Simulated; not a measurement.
**GaSb: what the settings do to the optical spectrum**

How far do the settings move the optical read-outs of GaSb? The cell comes from an older database entry, whose edges can differ from later determinations, mostly by under a per cent.

Main program and level: unnamed code; DFT, PBE, plane-wave PAW, default files, scalar-relativistic, independent-particle optical response without local fields.

The database entry behind the starting cell differs from later determinations by our own check (about 0.4 % long), so it need not match the best structure at ambient conditions.

### Step 1. The starting structure

The structure is cubic, space group F-43m (No. 216). Conventional cell: a = 6.118 Å, b = 6.118 Å, c = 6.118 Å, α = 90.00°, β = 90.00°, γ = 90.00°. Nearest to Sb lie 4 Ga at 2.65 Å. Nearest to Ga lie 4 Sb at 2.65 Å. Farther neighbours are not listed.

As a file:

```cif
data_structure
_symmetry_space_group_name_H-M 'F-43m'
_symmetry_Int_Tables_number 216
_cell_length_a 6.1180
_cell_length_b 6.1180
_cell_length_c 6.1180
_cell_angle_alpha 90.000
_cell_angle_beta 90.000
_cell_angle_gamma 90.000
_cell_volume 229.00
loop_
_atom_site_label
_atom_site_type_symbol
_atom_site_symmetry_multiplicity
_atom_site_Wyckoff_symbol
_atom_site_fract_x
_atom_site_fract_y
_atom_site_fract_z
_atom_site_occupancy
Sb1 Sb 4 c 0.25000 0.25000 0.25000 1
Ga1 Ga 4 a 0.00000 0.00000 0.00000 1
```

### Step 2. Spectrum

With the density converged, the vertical transitions are summed over the zone.

input.yaml

```yaml
crystal:
  lattice:
    - [0.0, 3.059, 3.059]
    - [3.059, 0.0, 3.059]
    - [3.059, 3.059, 0.0]
  atoms:
    - { symbol: Sb, position: [0.75, 0.75, 0.75] }
    - { symbol: Ga, position: [0.0, 0.0, 0.0] }
kpoints:
  mp_grid: { grid: [8, 8, 8] }
scf:
  occupations: { method: fermi_dirac, width: 0.05 }
hamiltonian:
  xc: pbe
  pseudopotentials: { kind: paw }
output:
  optics:
    e_range: [0, 20]
    de: 0.05
    sigma: 0.1
    drude_damping: 0.05
    nscf_kmesh: { grid: [12, 12, 12] }
    bands: { spectra_wanted_up_to: 20 }
```

Run with:

```console
$ dft run input.yaml --threads 4 --pin off --max-ram 8192MiB --backend cpu --events-out ev --progress --plain --runs-dir out
```

Numbers of over 12 decimals in the logs are rounded to 6 here.

The program printed:

```text
[...]
Crystal: 2 atoms, lattice volume = 57.249 Å³
Basis set: ecut = 420 eV, 1139 PW (Γ)
Bands: 18, of which v1, the nominal top of the filled ones, is band 14 counted from 1 (13 counted from 0)
[...]
Space group: F-43m (ITA 216), of the structure as read, at distance tolerance 3.9e-5 Å
k-points: 29 of 512 (time reversal used)
[...]
preconditioner: auto → none  [insulator: Δε(μ)=0.371 eV  Ē_g=14.585 eV  σ=0.050 eV  W_gap=0.67  n_scr=14 (ndim 8)  ℏωp=20.8 eV  f_vac=0.091  D(μ)=0.06/eV (n_scr^D=0)  ε∞_Penn≈3.0]
[...]
SCF 1 converged in 9 iterations: F = -10267.814506 eV  dr2 = 4.92e-12
[...]
SCF converged after 9 iterations
Free energy (F): -10267.814506 eV
[...]
Fermi energy:    7.775937 eV
[...]
(head of the table of spectra)
# intraband_term = drude
# n_periodic_directions = 3
# eps1_interband_at_0(xx yy zz xy xz yz) = 20.283018 20.283018 20.283018 0.000000 -0.000000 0.000000
# eps1_interband_at_0_completed(xx yy zz) = 20.343045 20.343045 20.343045
# k_sum = mesh_cells
# eps2_relative_error = 0.0004
# drude_weight_relative_error = 0.0084
# eps1_interband_at_0_relative_error = 0.0037
# f_sum_interband_n_eff(xx yy zz) = 15.823973 15.823973 15.823973
# f_sum_interband_n_eff_momentum_only(xx yy zz) = 9.174804 9.174804 9.174804
# fermi_ev = 7.908224
# fermi_mp_grid = 12 12 12
# fermi_mp_shift = 0 0 0
# occupation_method = fermi_dirac
# smearing_width_ev = 5e-2
# drude_damping_ev = 5e-2
# drude_plasma_energy_squared_ev2(xx yy zz xy xz yz) = 0.041286 0.041286 0.041286 0.000000 -0.000000 0.000000
# drude_plasma_energy_ev(xx yy zz) = 0.203190 0.203190 0.203190
# f_sum_intraband_n_eff(xx yy zz) = 0.001714 0.001714 0.001714
# f_sum_n_eff(xx yy zz) = 15.825687 15.825687 15.825687 of n_electrons = 28.000000
```

Elapsed: 2.2 min, on 4 threads of Arm Neoverse V1, shared host; peak memory 1.2 GiB.

Read-outs, printed or worked out from the files:

```
main peak of the optical conductivity above 1 eV, first axis : 3.605 eV
centre of weight of the strongest loss peak in the window    : 14.17 eV
Drude plasma energy, first axis                              : 0.2032 eV
bands summed                                                 : 45
spectra valid up to                                          : 30.08 eV
program's estimate of the k-sum error in Im epsilon          : 0.04 %
electrons in the f-sum                                       : 15.83
```

The Im ε, any direction has structure finer than the step of the table below, so its rows give means over 1 eV, whole bins alone (the curve runs from 0.3 to 20 eV). Peaks (eV: height): 1.6: 22.4, 3.6: 36.4.

Im ε, any direction against photon energy; means over each step:

photon energy (eV), Im ε, any direction and a bar:
```
        1        4.5 #######
        2       17.0 ###########################
        3       18.3 #############################
        4       19.0 ##############################
        5        9.3 ###############
        6        4.1 ######
        7        2.4 ####
        8        1.9 ###
        9        1.2 ##
       10        0.8 #
       11        0.6 #
       12        0.4 
       13        0.3 
       14        0.2 
       15        0.2 
       16        0.2 
       17        0.2 
       18        0.2 
       19        0.2
```

### Step 3. Functional r2SCAN

r2SCAN is a meta-GGA; through the kinetic-energy density it tends to open gaps somewhat over a GGA.

This step: DFT, r2SCAN, plane-wave PAW, default files, scalar-relativistic, independent-particle optical response without local fields.

Edit input.yaml of step 2 so:

```diff
@@ -13,3 +13,3 @@
 hamiltonian:
-  xc: pbe
+  xc: r2scan
   pseudopotentials: { kind: paw }
```

The program printed:

```text
[...]
Crystal: 2 atoms, lattice volume = 57.249 Å³
Basis set: ecut = 500 eV, 1459 PW (Γ), exchange–correlation on 128×128×128 points (64 copies of the dense FFT grid, shifted against one another)
Bands: 18, of which v1, the nominal top of the filled ones, is band 14 counted from 1 (13 counted from 0)
[...]
k-points: 29 of 512 (time reversal used)
[...]
SCF 1 converged in 9 iterations: F = -10289.860016 eV  dr2 = 1.34e-13
[...]
SCF converged after 9 iterations
Free energy (F): -10289.860016 eV
[...]
Fermi energy:    7.780812 eV
[...]
(head of the table of spectra)
# eps_inf(xx yy zz) = 15.387237 15.387237 15.387237
# eps_inf_bands = all
# eps_inf_summed_bands(xx yy zz) = 15.332420 15.332420 15.332420
# eps_inf_completed(xx yy zz) = 15.387237 15.387237 15.387237
# k_sum = mesh_cells
# eps2_relative_error = 0.0018
# eps_inf_relative_error = 0.0037
# smearing_carriers = left_out (output.optics.smearing_carriers)
# f_sum_n_eff(xx yy zz) = 16.960243 16.960243 16.960243 of n_electrons = 28.000000
# f_sum_n_eff_momentum_only(xx yy zz) = 8.773255 8.773255 8.773255
# n_bands = 46
# n_bands_set_by = photon_energy
# valid_up_to_ev = 32.955316
# evaluated_top_ev = 67.000000
# all_electron_strengths = true
# band_completion = completed
# lanczos_steps = 7
# wanted_up_to_ev = 20.000000
# change_inside_cells = 0.0003 (estimated)
```

Wall time 29 s (4 threads); peak memory 1 GiB.

Read-outs, printed or worked out from the files:

| Property | Result |
| --- | --- |
| electronic dielectric constant ε∞, mean over x, y and z (by symmetry where fewer were run) | 15.39 |
| absorption onset, first axis (α over 10⁴ cm⁻¹, or the direct gap if that lies higher) | 0.6728 eV |
| main peak of Im epsilon, first axis | 3.941 eV |
| centre of weight of the strongest loss peak in the window | 14.71 eV |
| photocurrent from vertical transitions in a film 500 nm thick on a perfect mirror (two passes), AM1.5G, no front reflection, all carriers collected | 59.83 mA/cm² |
| least direct gap on the mesh | 0.4655 eV |
| bands summed | 46 |
| spectra valid up to | 32.96 eV |
| program's estimate of the k-sum error in Im epsilon | 0.18 % |
| electrons in the f-sum | 16.96 |

The Im ε has structure finer than the step of the table below, so its rows give means over 0.5 eV, whole bins alone (the curve runs from 0.3 to 20 eV). Peaks (eV: height): base run 1.65: 22.4, 3.60: 36.4; functional r2SCAN 2.00: 18.4, 3.95: 33.5.

The runs together. Table of Im ε by photon energy; means over each step:

```tsv
photon energy (eV)	base run	functional r2SCAN
1.0	3.50	1.79
1.5	14.6	4.03
2.0	17.0	15.6
2.5	13.0	13.3
3.0	17.8	13.4
3.5	28.7	18.8
4.0	15.8	25.8
4.5	11.1	12.5
5.0	10.1	11.0
5.5	5.87	8.26
6.0	4.03	5.16
6.5	2.88	3.63
7.0	2.23	2.67
7.5	2.30	2.12
8.0	1.91	2.23
8.5	1.45	1.81
9.0	1.14	1.41
9.5	1.01	1.13
10.0	0.746	0.979
10.5	0.630	0.766
11.0	0.566	0.625
11.5	0.531	0.557
12.0	0.443	0.528
12.5	0.356	0.451
13.0	0.259	0.370
13.5	0.278	0.282
14.0	0.248	0.267
14.5	0.208	0.262
15.0	0.176	0.221
15.5	0.164	0.189
16.0	0.144	0.153
16.5	0.166	0.155
17.0	0.162	0.145
17.5	0.147	0.171
18.0	0.179	0.135
18.5	0.203	0.169
19.0	0.165	0.184
19.5	0.171	0.185
```

The centre of weight of the strongest loss peak goes from 14.2 to 14.7 eV, in 22 % of the base run's time.

### Step 4. Functional LDA

Another local or semilocal functional on the same cell shows how much of the result is the choice of functional.

This step: DFT, LDA, plane-wave PAW, default files, scalar-relativistic, independent-particle optical response without local fields.

Edit input.yaml of step 3 so:

```diff
@@ -13,3 +13,3 @@
 hamiltonian:
-  xc: r2scan
+  xc: lda
   pseudopotentials: { kind: paw }
```

The program printed:

```text
[...]
Crystal: 2 atoms, lattice volume = 57.249 Å³
Basis set: ecut = 420 eV, 1139 PW (Γ)
Bands: 18, of which v1, the nominal top of the filled ones, is band 14 counted from 1 (13 counted from 0)
[...]
k-points: 29 of 512 (time reversal used)
[...]
SCF 1 converged in 9 iterations: F = -10043.035372 eV  dr2 = 2.89e-13
[...]
SCF converged after 9 iterations
Free energy (F): -10043.035372 eV
[...]
Fermi energy:    7.424570 eV
[...]
(head of the table of spectra)
# intraband_term = drude
# n_periodic_directions = 3
[...]
# eps1_interband_at_0_completed(xx yy zz) = 23.359386 23.359386 23.359386
# k_sum = mesh_cells
# eps2_relative_error = 0.0007
# drude_weight_relative_error = 0.0111
# eps1_interband_at_0_relative_error = 0.0037
# f_sum_interband_n_eff(xx yy zz) = 16.254066 16.254066 16.254066
# f_sum_interband_n_eff_momentum_only(xx yy zz) = 9.272528 9.272528 9.272528
# fermi_ev = 7.535633
# fermi_mp_grid = 12 12 12
# fermi_mp_shift = 0 0 0
# occupation_method = fermi_dirac
# smearing_width_ev = 5e-2
# drude_damping_ev = 5e-2
[...]
# drude_plasma_energy_ev(xx yy zz) = 0.279399 0.279399 0.279399
# f_sum_intraband_n_eff(xx yy zz) = 0.003241 0.003241 0.003241
# f_sum_n_eff(xx yy zz) = 16.257307 16.257307 16.257307 of n_electrons = 28.000000
```

Run time: 48 s. Hardware: 4 threads; peak memory 1.2 GiB; 3.1 min of CPU time.

This step gave:

```
main peak of the optical conductivity above 1 eV, first axis : 3.528 eV
centre of weight of the strongest loss peak in the window    : 14.11 eV
Drude plasma energy, first axis                              : 0.2794 eV
spectra valid up to                                          : 31.23 eV
program's estimate of the k-sum error in Im epsilon          : 0.07 %
electrons in the f-sum                                       : 16.26
```

Bands touch or overlap by little at this level, so the carriers are few and their weight hangs on smearing, mesh and functional.

The Im ε has structure finer than the step of the table below, so its rows give means over 0.5 eV, whole bins alone (the curve runs from 0.3 to 20 eV). Peaks (eV: height): base run 1.65: 22.4, 3.60: 36.4; functional LDA 1.50: 24.2, 3.50: 36.9.

The runs together. Table of Im ε by photon energy; means over each step:

```tsv
photon energy (eV)	base run	functional LDA
1.0	3.50	4.84
1.5	14.6	19.5
2.0	17.0	16.3
2.5	13.0	13.1
3.0	17.8	19.1
3.5	28.7	29.4
4.0	15.8	14.4
4.5	11.1	10.7
5.0	10.1	9.64
5.5	5.87	5.64
6.0	4.03	3.88
6.5	2.88	2.78
7.0	2.23	2.17
7.5	2.30	2.24
8.0	1.91	1.87
8.5	1.45	1.39
9.0	1.14	1.11
9.5	1.01	0.985
10.0	0.746	0.720
10.5	0.630	0.622
11.0	0.566	0.564
11.5	0.531	0.533
12.0	0.443	0.445
12.5	0.356	0.358
13.0	0.259	0.255
13.5	0.278	0.277
14.0	0.248	0.245
14.5	0.208	0.205
15.0	0.176	0.180
15.5	0.164	0.166
16.0	0.144	0.145
16.5	0.166	0.167
17.0	0.162	0.166
17.5	0.147	0.144
18.0	0.179	0.178
18.5	0.203	0.202
19.0	0.165	0.172
19.5	0.171	0.172
```

The conductivity's main peak above 1 eV goes from 3.61 to 3.53 eV, the Drude plasma energy along the first axis goes from 0.203 to 0.279 eV and the centre of weight of the strongest loss peak goes from 14.2 to 14.1 eV, in 36 % of the base run's time.

### Step 5. Functional PBEsol

Against step 2, at the same geometry, the functional changes.

This step: DFT, PBEsol, plane-wave PAW, default files, scalar-relativistic, independent-particle optical response without local fields.

Edit input.yaml of step 4 so:

```diff
@@ -13,3 +13,3 @@
 hamiltonian:
-  xc: lda
+  xc: pbesol
   pseudopotentials: { kind: paw }
```

Total energies of two functionals don't compare.

The program printed:

```text
[...]
Crystal: 2 atoms, lattice volume = 57.249 Å³
Basis set: ecut = 420 eV, 1139 PW (Γ)
Bands: 18, of which v1, the nominal top of the filled ones, is band 14 counted from 1 (13 counted from 0)
[...]
k-points: 29 of 512 (time reversal used)
[...]
SCF 1 converged in 9 iterations: F = -10151.527466 eV  dr2 = 7.99e-12
[...]
SCF converged after 9 iterations
Free energy (F): -10151.527466 eV
[...]
Fermi energy:    7.617586 eV
[...]
(head of the table of spectra)
# intraband_term = drude
# n_periodic_directions = 3
[...]
# eps1_interband_at_0_completed(xx yy zz) = 21.472390 21.472390 21.472390
# k_sum = mesh_cells
# eps2_relative_error = 0.0004
# drude_weight_relative_error = 0.0079
# eps1_interband_at_0_relative_error = 0.0037
# f_sum_interband_n_eff(xx yy zz) = 16.184515 16.184515 16.184515
# f_sum_interband_n_eff_momentum_only(xx yy zz) = 9.249935 9.249935 9.249935
# fermi_ev = 7.743778
# fermi_mp_grid = 12 12 12
# fermi_mp_shift = 0 0 0
# occupation_method = fermi_dirac
# smearing_width_ev = 5e-2
# drude_damping_ev = 5e-2
[...]
# drude_plasma_energy_ev(xx yy zz) = 0.228043 0.228043 0.228043
# f_sum_intraband_n_eff(xx yy zz) = 0.002159 0.002159 0.002159
# f_sum_n_eff(xx yy zz) = 16.186674 16.186674 16.186674 of n_electrons = 28.000000
```

Run time: 2.3 min. Hardware: 4 threads; peak memory 1.2 GiB; 9.2 min of CPU time.

Numbers from this step:

* main peak of the optical conductivity above 1 eV, first axis: 3.547 eV
* centre of weight of the strongest loss peak in the window: 14.13 eV
* Drude plasma energy, first axis: 0.2280 eV
* spectra valid up to: 31.25 eV
* program's estimate of the k-sum error in Im epsilon: 0.04 %
* electrons in the f-sum: 16.19

Bands touch or overlap by little at this level, so the carriers are few and their weight hangs on smearing, mesh and functional.

The Im ε has structure finer than the step of the table below, so its rows give means over 1 eV, whole bins alone (the curve runs from 0.3 to 20 eV). Peaks (eV: height): base run 1.6: 22.4, 3.6: 36.4; functional PBEsol 1.6: 23.3, 3.5: 37.9.

The runs together. Im ε against photon energy; means over each step:

```tsv
photon energy (eV)	base run	functional PBEsol
1	4.53	5.44
2	17.0	17.2
3	18.3	19.8
4	19.0	18.2
5	9.27	9.07
6	4.11	4.00
7	2.36	2.34
8	1.90	1.84
9	1.17	1.14
10	0.782	0.759
11	0.573	0.566
12	0.445	0.435
13	0.280	0.277
14	0.247	0.240
15	0.179	0.177
16	0.152	0.154
17	0.159	0.157
18	0.180	0.183
19	0.176	0.174
```

The conductivity's main peak above 1 eV goes from 3.61 to 3.55 eV, the Drude plasma energy along the first axis goes from 0.203 to 0.228 eV and the centre of weight of the strongest loss peak goes from 14.2 to 14.1 eV, at about the same cost.

### Step 6. Spin-orbit coupling

Does spin-orbit coupling matter here? It needs spinor wave functions, so it costs several times more.

This step: DFT, PBE, plane-wave PAW, default files, with spin-orbit coupling, independent-particle optical response without local fields.

Edit input.yaml of step 5 so:

```diff
@@ -13,4 +13,7 @@
 hamiltonian:
-  xc: pbesol
-  pseudopotentials: { kind: paw }
+  xc: pbe
+  pseudopotentials: { kind: paw_fr }
+magnetization:
+  noncollinear: true
+  spin_orbit: true
 output:
```

The program printed:

```text
[...]
Crystal: 2 atoms, lattice volume = 57.249 Å³
Basis set: ecut = 420 eV, 1139 PW (Γ)
Bands: 36, of which v1, the nominal top of the filled ones, is band 28 counted from 1 (27 counted from 0)
[...]
k-points: 29 of 512 (time reversal used)
[...]
SCF 1 converged in 10 iterations: F = -10270.307930 eV  dr2 = 1.76e-13
[...]
SCF converged after 10 iterations
Magnetization: |M| = 0.0000 μB,  M = (+0.0000, +0.0000, +0.0000) μB
[...]
Free energy (F): -10270.307930 eV
[...]
Fermi energy:    7.930968 eV
[...]
(head of the table of spectra)
# intraband_term = drude
# n_periodic_directions = 3
[...]
# eps1_interband_at_0_completed(xx yy zz) = 22.369438 22.369438 22.369438
# k_sum = mesh_cells
# eps2_relative_error = 0.0004
# drude_weight_relative_error = 0.0056
# eps1_interband_at_0_relative_error = 0.0037
# f_sum_interband_n_eff(xx yy zz) = 15.997311 15.997311 15.997311
# f_sum_interband_n_eff_momentum_only(xx yy zz) = 9.208435 9.208435 9.208435
# fermi_ev = 8.008424
# fermi_mp_grid = 12 12 12
# fermi_mp_shift = 0 0 0
# occupation_method = fermi_dirac
# smearing_width_ev = 5e-2
# drude_damping_ev = 5e-2
[...]
# drude_plasma_energy_ev(xx yy zz) = 0.270777 0.270777 0.270777
# f_sum_intraband_n_eff(xx yy zz) = 0.003044 0.003044 0.003044
# f_sum_n_eff(xx yy zz) = 16.000355 16.000355 16.000355 of n_electrons = 28.000000
```

Wall time 5.7 min (4 threads); peak memory 2.1 GiB; 22 min of CPU time.

Numbers from this step:

- main peak of the optical conductivity above 1 eV, first axis: 3.603 eV
- centre of weight of the strongest loss peak in the window: 14.16 eV
- Drude plasma energy, first axis: 0.2708 eV
- bands summed: 91
- spectra valid up to: 31.06 eV
- electrons in the f-sum: 16.00

Bands touch or overlap by little at this level, so the carriers are few and their weight hangs on smearing, mesh and functional.

[end of part 1 of 2]

[Logs are printed without paths, hosts, clocks, repeated set-up lines and the standing remarks that a program may print on its own settings, such as how far it seeks lower states.]

[Hosts, paths, dates, database ids (printed as entryN), source tags and the programs' standing remarks are cut or masked in the printed files.]
